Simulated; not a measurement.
# GaN (P6_3mc):H_N, thermodynamic levels from a 72-atom cell, part 2 of 3

Charge states of H_N in GaN (P6_3mc), set against the band edges. Model: a cell of 72 host atoms with 1 N taken out and 1 H put in.

Place-levels on r2SCAN runs: charge-transition levels and formation energies with image-charge correction and potential alignment at the atomic sites; PAW set soft_1.

So far: Set-up; What was run first.

### 3. place-levels, r2SCAN

A charged cell interacts with its images and the background, and its potential has another zero than the host's. place-levels removes the first by a point-charge model, screened by the static dielectric constant since the ions have relaxed around the charge, and the second by comparing potentials at atoms far from the defect.

The host is a run of the defect-free crystal in the same cutoffs, grids and k-points, so that basis and sampling errors cancel in part in the differences. The host is run in a cell of 4 atoms on a matching mesh. Its band edges are searched through the zone by a band path, so the gap is smaller than, or equal to, that on the mesh. Chemical potentials are energies per atom of N (N2 molecule) and H (H2 molecule), run with the same functional and cutoff.

File levels.point.yaml:

```yaml
host:
  run: host.point.run
states: [qm1_M1.point.run, q0.point.run, qp1_M1.point.run, qp2.point.run, qp3_M1.point.run]
geometry_from:
  qm1_M1.point.run: qm1_M1.relax.run
  q0.point.run: q0.relax.run
  qp1_M1.point.run: qp1_M1.relax.run
  qp2.point.run: qp2.relax.run
  qp3_M1.point.run: qp3_M1.relax.run
  host.point.run: host.relax.run
chemical_potentials:
  "N":
    energy: -384.814403
    dataset: "<sha256 of the dataset>"
  H:
    energy: -15.945394
    dataset: "<sha256 of the dataset>"
epsilon: [5.83, 5.83, 6.02]
static_epsilon: [10.1, 10.1, 11.19]
vertical:
  - { from: qm1_M1.point.run, to: qm1_M1.point_neutral.run }
  - { from: qp1_M1.point.run, to: qp1_M1.point_neutral.run }
  - { from: qp2.point.run, to: qp2.point_neutral.run }
  - { from: qp3_M1.point.run, to: qp3_M1.point_neutral.run }
```

Run with:

```console
dft place-levels levels.point.yaml -- --threads 4 --pin off --max-ram 15073MiB
```

The log of the run:

```text
[... repeated set-up lines and file paths are left out, and long positions are rounded to six places ...]
(+3/+2) 0.000 eV above the valence edge (-0.807 eV without the band-filling correction), 2.352 eV under the conduction edge
(+2/+1) 1.857 eV above the valence edge, 0.495 eV under the conduction edge; not on the lower envelope
(+1/0) 1.492 eV above the valence edge, 0.860 eV under the conduction edge; not on the lower envelope
(0/-1) 2.900 eV above the valence edge (+3.195 eV without the band-filling correction), in the conduction band
(+2/0) 1.674 eV above the valence edge, 0.677 eV under the conduction edge: charges between them are lowest nowhere
formation energy of charge +3: +1.009 eV with the Fermi level at the valence edge
formation energy of charge +2: +1.009 eV with the Fermi level at the valence edge
formation energy of charge +1: +2.866 eV with the Fermi level at the valence edge
formation energy of charge 0: +4.358 eV with the Fermi level at the valence edge
formation energy of charge -1: +7.258 eV with the Fermi level at the valence edge
vertical -1 to 0: no energy, since no alignment is typed
  the change from vertical[0].from (qm1_M1.point.run) to vertical[0].to (qm1_M1.point_neutral.run): by its potential at epsilon [5.83, 5.83, 6.02] it stands at 0.520 0.420 0.419, with an rms radius of about 2.3 Å (1.1 1.3 1.5 Å across the planes of the cell's [...]
vertical +1 to 0: no energy, since no alignment is typed
  the change from vertical[1].from (qp1_M1.point.run) to vertical[1].to (qp1_M1.point_neutral.run): by its potential at epsilon [5.83, 5.83, 6.02] it stands at 0.584 0.522 0.488, with an rms radius of about 2.2 Å (1.3 1.2 1.2 Å across the planes of the cell's [...]
vertical +2 to 0: no energy, since no alignment is typed
  the change from vertical[2].from (qp2.point.run) to vertical[2].to (qp2.point_neutral.run): by its potential at epsilon [5.83, 5.83, 6.02] it stands at 0.545 0.437 0.459, with an rms radius of about 3.8 Å (2.3 2.2 2.1 Å across the planes of the cell's [...]
vertical +3 to 0: no energy, since no alignment is typed
  the change from vertical[3].from (qp3_M1.point.run) to vertical[3].to (qp3_M1.point_neutral.run): by its potential at epsilon [5.83, 5.83, 6.02] it stands at 0.563 0.444 0.469, with an rms radius of about 4.7 Å (2.6 2.6 2.9 Å across the planes of the cell's [...]
  edges by r2scan, gap 2.352 eV; the host is sampled to repeats of 19.10 Å
  the defect's cells are sampled to repeats of 19.10 Å, like sampling
  charge +3: -150007.7995 eV with its correction of +1.096 eV, at epsilon [10.1, 10.1, 11.19], aligned at sites: -0.2643 eV, mean over 33 atomic sites at or beyond 4.77 Å from the defect at [0.5556, 0.4444, 0.4379], with +0.000000 for the charge's moments and [...]
  states[4] (qp3_M1.point.run): levels filled in part (TS 0.004 eV): its energy is of no whole electron's
  charge +2: -149999.1365 eV with its correction of +0.581 eV, at epsilon [10.1, 10.1, 11.19], aligned at sites: -0.1293 eV, mean over 33 atomic sites at or beyond 4.77 Å from the defect at [0.5556, 0.4444, 0.4379], with +0.000000 for the charge's moments and [...]
  charge +1: -149987.8096 eV with its correction of +0.108 eV, at epsilon [10.1, 10.1, 11.19], aligned at sites: -0.1018 eV, mean over 33 atomic sites at or beyond 4.77 Å from the defect at [0.5556, 0.4444, 0.4379], with +0.000000 for the charge's moments and [...]
  charge 0: +0.000 eV for its dipole among its images, +0.016 omitted
  charge -1: -149964.1839 eV with its correction of +0.270 eV, at epsilon [10.1, 10.1, 11.19], aligned at sites: -0.0598 eV, mean over 33 atomic sites at or beyond 4.77 Å from the defect at [0.5556, 0.4444, 0.4379], with -0.003623 for the charge's moments and [...]
  of states[4] (qp3_M1.point.run): it parts from the run at its places by a charge that spreads by about 2.6 Å along one vector (1.4 Å or more is wide), by its potential at epsilon [5.83, 5.83, 6.02], taken for that of held ions (one typed too small widens [...]
  of states[3] (qp2.point.run): it parts from the run at its places by a charge that spreads by about 2.3 Å along one vector (1.4 Å or more is wide), by its potential at epsilon [5.83, 5.83, 6.02], taken for that of held ions (one typed too small widens it), [...]
  of states[2] (qp1_M1.point.run): its displacements don't fall off away from the defect: farther atoms stand 0.015 Å off the host's places. [...]
  of states[1] (q0.point.run): its displacements don't fall off away from the defect: farther atoms stand 0.027 Å off the host's places. [...]
  of states[0] (qm1_M1.point.run): a band-filling correction moves a carrier to the host's band edge, which changes its energy by -0.294 eV; its displacements don't fall off away from the defect: farther atoms stand 0.016 Å off the host's places. [...]
  of vertical[0].from (qm1_M1.point.run): its displacements don't fall off away from the defect: farther atoms stand 0.016 Å off the host's places. [...]
  of vertical[0].to (qm1_M1.point_neutral.run): its displacements don't fall off away from the defect: farther atoms stand 0.016 Å off the host's places. [...]
  of vertical[1].from (qp1_M1.point.run): its displacements don't fall off away from the defect: farther atoms stand 0.015 Å off the host's places. [...]
  of vertical[1].to (qp1_M1.point_neutral.run): its displacements don't fall off away from the defect: farther atoms stand 0.015 Å off the host's places. [...]
  of vertical[2].from (qp2.point.run): it parts from the run at its places by a charge that spreads by about 2.3 Å along one vector (1.4 Å or more is wide), by its potential at epsilon [5.83, 5.83, 6.02], taken for that of held ions (one typed too small [...]
  vertical[3].from (qp3_M1.point.run): levels filled in part (TS 0.004 eV): its energy is of no whole electron's
  of vertical[3].from (qp3_M1.point.run): its moments are held at its close (magnetization.spin_locking), by a field of 0.033 eV a Bohr magneton, and its energy and levels are of the state that this holds: a run that lets them go can end lower; [...]
```

It took 0.54 s on 4 threads of Arm Neoverse V2, shared host.

Under r2SCAN the gap is 2.35 eV, (+3/+2) 0.00 (with band filling), (+2/+1) 1.86, (+1/0) 1.49, (0/−1) 2.90 (outside the gap) (with band filling) eV; the steps are inverted, so the lowest state changes at (+2/0) 1.67 eV.

Levels between the charges placed, in eV above the valence top:

```
        gap (eV)  (+3/+2)  (+2/+1)  (+1/0)  (0/−1)
r2SCAN      2.35     0.00     1.86    1.49    2.90
```

Corrections by state:

```
charge  moment (μB)  image terms and alignment (eV)  band filling (eV)                                  ε used  over the lowest of its charge, as the program ranks them, band filling apart (eV)
    +3          1.0                           1.096             -0.807  principal values (10.10, 10.10, 11.19)                                                                              0.000
    +2          0.0                           0.581                  -  principal values (10.10, 10.10, 11.19)                                                                              0.000
    +1          1.0                           0.108                  -  principal values (10.10, 10.10, 11.19)                                                                              0.000
     0          0.0                           0.000                  -                                       -                                                                              0.000
    −1          1.0                           0.270             -0.294  principal values (10.10, 10.10, 11.19)                                                                              0.000
```

The charged structures listed were also run neutral, and place-levels reads from each pair, by the potential or the spins, how wide the charge is by which they differ; that can be the carrier of either run.

```
charge  rms radius (Å)  spread where it is widest against the cell (Å)  wide from (Å)  reading
    +3             4.7                                            2.65           1.43     wide
    +2             3.8                                            2.26           1.43     wide
    +1             2.2                                            1.33           1.43   narrow
    −1             2.3                                            1.32           1.43   narrow
```

The neutral runs of these pairs need not share the spin of the lowest neutral state, and very wide values only mean spread over the cell.

From the program's caveats on the states, each cut to its opening words:

- charge +3 (1 μB): it parts from the run at its places by a charge that spreads by about 2.6 Å along one vector (1.4 Å or more is wide), by its potential at epsilon [5.83, 5.83, [...]
- charge +3 (1 μB): a band-filling correction moves a carrier to the host's band edge, which changes its energy by -0.807 eV
- charge +3 (1 μB): the host's ions (past the first shell or, of a walk that freed a part, those that it held) aren't shown at rest: they stand up to 0.043 Å off their sites, 0.25 [...]
- charge +3 (1 μB): its moments are held at its close (magnetization.spin_locking), by a field of 0.033 eV a Bohr magneton, and its energy and levels are of the state that this [...]
- charge +3 (1 μB), +1 (1 μB), −1 (1 μB): flagged: stability check not made
- charge +2: it parts from the run at its places by a charge that spreads by about 2.3 Å along one vector (1.4 Å or more is wide), by its potential at epsilon [5.83, 5.83, [...]
- charge +2: its alignment with the host at atomic sites is doubtful: the mean over the far sites moves by -0.0795 eV from their farther parts to their nearer, more than [...]
- charge +1 (1 μB): its displacements don't fall off away from the defect: farther atoms stand 0.015 Å off the host's places
- charge 0: its displacements don't fall off away from the defect: farther atoms stand 0.027 Å off the host's places
- charge −1 (1 μB): a band-filling correction moves a carrier to the host's band edge, which changes its energy by -0.294 eV
- charge −1 (1 μB): its displacements don't fall off away from the defect: farther atoms stand 0.016 Å off the host's places

The host's formation energy from the elements is -0.653 eV per atom; it sets how far the chemical potentials can move.

Limit set by the element alone; other compounds of these elements are not counted. Chemical potentials from the elements' reference states: Ga 0.00 eV, N -1.31 eV, H 0.00 eV. Formation energies (Ga-rich), with the Fermi level at the valence top and at the conduction bottom (gap 2.35 eV):

```
charge  at valence top (eV)  at conduction bottom (eV)  correction included (eV)
    +3                -0.30                       6.76                      0.29
    +2                -0.30                       4.41                      0.58
    +1                 1.56                       3.91                      0.11
     0                 3.05                       3.05                      0.00
    −1                 5.95                       3.60                     -0.02
```

(Fermi level (eV), lowest formation energy (eV)): (0.00, -0.30), (0.21, 0.13), (0.43, 0.56), (0.64, 0.98), (0.85, 1.41), (1.07, 1.84), (1.28, 2.27), (1.50, 2.70), (1.71, 3.05), (1.92, 3.05), (2.14, 3.05), (2.35, 3.05)

Limit set by the element alone; other compounds of these elements are not counted. Chemical potentials from the elements' reference states: N 0.00 eV, Ga -1.31 eV, H 0.00 eV. Formation energies (N-rich), with the Fermi level at the valence top and at the conduction bottom (gap 2.35 eV):

```
charge  at valence top (eV)  at conduction bottom (eV)  correction included (eV)
    +3                 1.01                       8.06                      0.29
    +2                 1.01                       5.71                      0.58
    +1                 2.87                       5.22                      0.11
     0                 4.36                       4.36                      0.00
    −1                 7.26                       4.91                     -0.02
```

| Fermi level (eV) | lowest formation energy (eV) |
| --- | --- |
| 0.00 | 1.01 |
| 0.21 | 1.44 |
| 0.43 | 1.86 |
| 0.64 | 2.29 |
| 0.85 | 2.72 |
| 1.07 | 3.15 |
| 1.28 | 3.58 |
| 1.50 | 4.00 |
| 1.71 | 4.36 |
| 1.92 | 4.36 |
| 2.14 | 4.36 |
| 2.35 | 4.36 |

(Part 2 of 3 ends here.)

[Logs are printed without paths, hosts, clocks, repeated set-up lines and the standing remarks that a program may print on its own settings, such as how far it seeks lower states.]

[Hosts, paths, dates, database ids (printed as entryN), source tags and the programs' standing remarks are cut or masked in the printed files.]

[Where a table of states has a column of steps, it counts the stored structures, which are thinned; the runs took as many ionic steps or more.]

[A defect's name tells the site on which it was built; relaxed atoms can leave that site.]

[For some hosts the program warned that the k-mesh of the response run may be too coarse for force constants and the static dielectric constant; such warnings are not shown here.]
